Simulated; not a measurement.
# Screening in KMgH3 (Pm-3m)

Wanted: ε∞ of KMgH3 (Pm-3m) from perturbation theory, a sum over states and the RPA step of G0W0, with cost.

Main program and level: unnamed code; linear response on LDA, plane waves, PAW.

Most raw output is cut from this account.

## Step 1: The structure

Symmetry: Pm-3m, No. 221, cubic system. The conventional cell has a = 4.025 Å, b = 4.025 Å, c = 4.025 Å, α = 90.00°, β = 90.00°, γ = 90.00°. Nearest to K lie 12 H at 2.85 Å. Mg has 6 H at 2.01 Å nearest. H has 2 Mg at 2.01 Å and 8 H at 2.85 Å and 4 K at 2.85 Å nearest. Farther neighbours are not listed.

The cell and positions come from the Crystallography Open Database and are kept as given unless a step says otherwise. The default PAW set here is soft_2. Its files were made with PBE.

## Step 2: Response to a homogeneous field

ε∞ sets how strongly the crystal screens. Perturbation theory gives it with local fields and without a sum over empty bands.

This step: dielectric response by perturbation theory, LDA, plane waves, PAW.

Input file input.yaml:

```yaml
crystal:
  lattice:
    - [4.025, 0.0, 0.0]
    - [0.0, 4.025, 0.0]
    - [0.0, 0.0, 4.025]
  atoms:
    - { symbol: K, position: [0.0, 0.0, 0.0] }
    - { symbol: Mg, position: [0.5, 0.5, 0.5] }
    - { symbol: H, position: [0.0, 0.5, 0.5] }
    - { symbol: H, position: [0.5, 0.0, 0.5] }
    - { symbol: H, position: [0.5, 0.5, 0.0] }
kpoints:
  mp_grid: { grid: [6, 6, 6] }
hamiltonian:
  xc: lda
scf:
  occupations: { method: fixed }
dielectric: {}
```

Started as:

```sh
$ dft run input.yaml --threads 3 --pin off --max-ram 92160MiB --backend cuda --events-out ev --progress --plain --runs-dir out --devices 1 --max-vram 13GiB
```

It took 16 s on 1 × NVIDIA H100 80GB HBM3 (shared by 6 runs) with 3 threads of AMD EPYC 7R13 (Zen 3), shared host; peak memory 1.1 GiB; 13 s of CPU time.

This step gave:

```
stated error of ε∞ : 0.0085
```

One over ε∞ averages 0.26, near the quarter of exact exchange in PBE0.

High-frequency dielectric tensor:

```
3.79 0.00 0.00
0.00 3.79 0.00
0.00 0.00 3.79
```

Born effective charge (e), principal values of the symmetric part by kind of site:

| atom | atoms with these values | low | middle | high | mean |
| --- | --- | --- | --- | --- | --- |
| K1 | 1 | 0.98 | 0.98 | 0.98 | 0.98 |
| Mg2 | 1 | 1.90 | 1.90 | 1.90 | 1.90 |
| H3 | 3 | -1.26 | -0.81 | -0.81 | -0.96 |

In full for Mg2:

```
1.90 0.00 0.00
0.00 1.90 0.00
0.00 0.00 1.90
```

## Step 3: Independent-particle spectrum

The independent-particle spectrum shows where the oscillator strength lies, before excitons and local fields.

This step: independent-particle optics on LDA, plane waves, PAW.

input.yaml, as its differences from that of step 2:

```diff
@@ -17,2 +17,4 @@
   occupations: { method: fixed }
-dielectric: {}
+  n_extra_bands: 44
+output:
+  optics: { e_range: [0, 25], de: 0.1, sigma: 0.2 }
```

Wall time 9.8 s (1 × NVIDIA H100 80GB HBM3 (shared by 6 runs) with 3 threads); peak memory 1.1 GiB.

Numbers from this step:

```yaml
eps_infinity_without_local_fields_xx_yy_zz: 3.956, 3.956, 3.956
electrons_in_the_f_sum_xx_yy_zz: 13.52, 13.52, 13.52
bands_in_the_explicit_sum_the_static_value_is_completed_to_all_bands: 55
```

The sum gives ε∞ = 3.96 without local fields.

Independent particles, no local fields, Gaussian width 0.2 eV. ε₂, xx=yy=zz against photon energy; read off at these points:

```csv
photon energy (eV),"ε₂, xx=yy=zz"
3.0,0
4.0,0.0201
5.0,9.60
5.3,12.6
6.0,7.56
7.0,3.55
8.0,2.61
9.0,1.22
10.0,0.873
11.0,0.851
12.0,0.764
13.0,0.311
14.0,0.205
15.0,0.202
16.0,0.418
17.0,0.597
18.0,1.18
19.0,0.996
20.0,0.486
21.0,1.12
22.0,1.22
22.7,1.98
23.0,1.55
24.0,0.362
25.0,0.260
```

The loss function, xx=yy=zz has structure finer than the step of the table below, so its rows give means over 1 eV, whole bins alone (the curve runs from 0 to 25 eV). Peaks (eV: height): 12.7: 1.86, 19.5: 0.880, 23.7: 3.01.

Independent particles, no local fields, Gaussian width 0.2 eV. The loss function, xx=yy=zz by photon energy; means over each step:

| photon energy (eV) | loss function, xx=yy=zz |
| --- | --- |
| 3 | 0 |
| 4 | 0.00245 |
| 5 | 0.0469 |
| 6 | 0.137 |
| 7 | 0.254 |
| 8 | 0.320 |
| 9 | 0.611 |
| 10 | 1.15 |
| 11 | 1.08 |
| 12 | 1.15 |
| 13 | 1.30 |
| 14 | 0.625 |
| 15 | 0.236 |
| 16 | 0.232 |
| 17 | 0.321 |
| 18 | 0.441 |
| 19 | 0.634 |
| 20 | 0.492 |
| 21 | 0.457 |
| 22 | 0.495 |
| 23 | 0.682 |
| 24 | 2.66 |

## Step 4: RPA screening from the G0W0 run

G0W0 replaces the xc potential by the self-energy, built once from these orbitals. Only a window of levels is corrected, while the sums run over the empty bands that the input names.

This step: G0W0 on LDA, plane waves, PAW.

input.yaml, the sections that differ from step 3:

```yaml
kpoints:
  mp_grid: { grid: [4, 4, 4] }
scf:
  occupations: { method: fixed }
gw:
  n_empty_bands: 418
  ecut_chi: 200.0
  qp_bands: [v2, c2]
  qp_kpoints: band_edges
  screening: { model: contour_deformation }
# crystal, hamiltonian: as in step 3
# output: removed
```

Wall time 14 s (1 × NVIDIA H100 80GB HBM3 (shared by 6 runs) with 3 threads); peak memory 1.4 GiB.

Numbers from this step:

```
bands summed                                 : 429
RPA ε∞ on this mesh (eigenvalues)            : 3.566, 3.566, 3.566
plane waves in the screening matrix          : 437
G0W0 gap on the mesh                         : 4.381 eV
k of the valence top                         : 0, 0, -0.5
k of the conduction bottom                   : -0.5, -0.5, -0.5
starting gap on the mesh                     : 2.057 eV
least direct G0W0 gap on the computed points : 6.471 eV
```

The gap on the mesh goes from 2.06 eV to 4.38 eV, a correction of +2.32 eV. Between the two edge states, bare exchange in place of the xc potential would open the gap by 7.62 eV, and correlation takes back 5.30 eV.

Mean over the mesh in bins of 0.25 1/Å. Static inverse dielectric function, diagonal against length of q+G:

length of q+G (Å⁻¹), static inverse dielectric function, diagonal and a bar from the least value:
```
     0.50      0.335 
     0.82      0.404 ###
     1.01      0.455 #####
     1.24      0.512 ########
     1.51      0.577 ###########
     1.74      0.625 #############
     2.02      0.682 ################
     2.26      0.727 ##################
     2.52      0.771 ####################
     2.79      0.817 ######################
     3.01      0.849 #######################
     3.25      0.877 #########################
     3.52      0.902 ##########################
     3.76      0.919 ###########################
     4.00      0.932 ###########################
     4.25      0.944 ############################
     4.50      0.952 ############################
     4.76      0.960 #############################
     5.01      0.966 #############################
     5.25      0.971 #############################
     5.51      0.975 #############################
     5.75      0.978 #############################
     6.00      0.982 ##############################
     6.26      0.985 ##############################
     6.49      0.987 ##############################
     6.75      0.989 ##############################
     7.01      0.991 ##############################
     7.19      0.993 ##############################
```

## Step 5: The values together

Times are wall times on 1 × NVIDIA H100 80GB HBM3 (shared by 6 runs) with 3 threads of AMD EPYC 7R13 (Zen 3), shared host, good to a factor of about two.

| method | mesh | ε∞, low | middle | high | mean | time |
| --- | --- | --- | --- | --- | --- | --- |
| perturbation theory (local fields and xc kernel) | 6×6×6 (response on 216 points) | 3.79 | 3.79 | 3.79 | 3.79 | 16 s |
| sum over states (no local fields) | 6×6×6 | 3.96 | 3.96 | 3.96 | 3.96 | 9.8 s |
| RPA with local fields, on the GW mesh | 4×4×4 | 3.57 | 3.57 | 3.57 | 3.57 | 14 s |

## Step 6: Summary of results

```json
{
  "perturbation theory (local fields and xc kernel)": "3.79, 3.79, 3.79",
  "sum over states (no local fields)": "3.96, 3.96, 3.96",
  "RPA with local fields, on the GW mesh": "3.57, 3.57, 3.57"
}
```

What this shows: Mean Born effective charge: K1 0.98, Mg2 1.90, H3 -0.96 e. The most distinct maxima of the ε₂, xx=yy=zz lie at 5.3 and 22.7 eV, the highest at 5.3 eV. The most distinct maxima of the loss function, xx=yy=zz lie at 12.7, 19.5 and 23.7 eV, the highest at 23.7 eV. The sum without local fields gives 3.96 in the mean against 3.79 by perturbation theory; local fields lower ε∞ and the xc kernel gives part of it back, though the sum also carries the error of its own mesh. The RPA values on the 4×4×4 mesh average 0.94 times those of perturbation theory (means 3.57 and 3.79). Without the xc kernel RPA should lie a little lower, as the mean does. LDA usually puts the gap too low, which tends to raise ε∞. Ions are clamped, so the lattice part of the static constant is not in these numbers.

[Paths, hosts, dates, memory and timing lines, banners, echoed tables and standing remarks are left out of the program output.]

[Logs are printed without paths, hosts, clocks, repeated set-up lines and the standing remarks that a program may print on its own settings, such as how far it seeks lower states.]

[Runs of the session that timed out or met a known fault of the program may be left out.]

[Cells called generated may have been cut or substituted from an entry of the Crystallography Open Database or the Materials Project.]

[Hosts, paths, dates, database ids (printed as entryN), source tags and the programs' standing remarks are cut or masked in the printed files.]
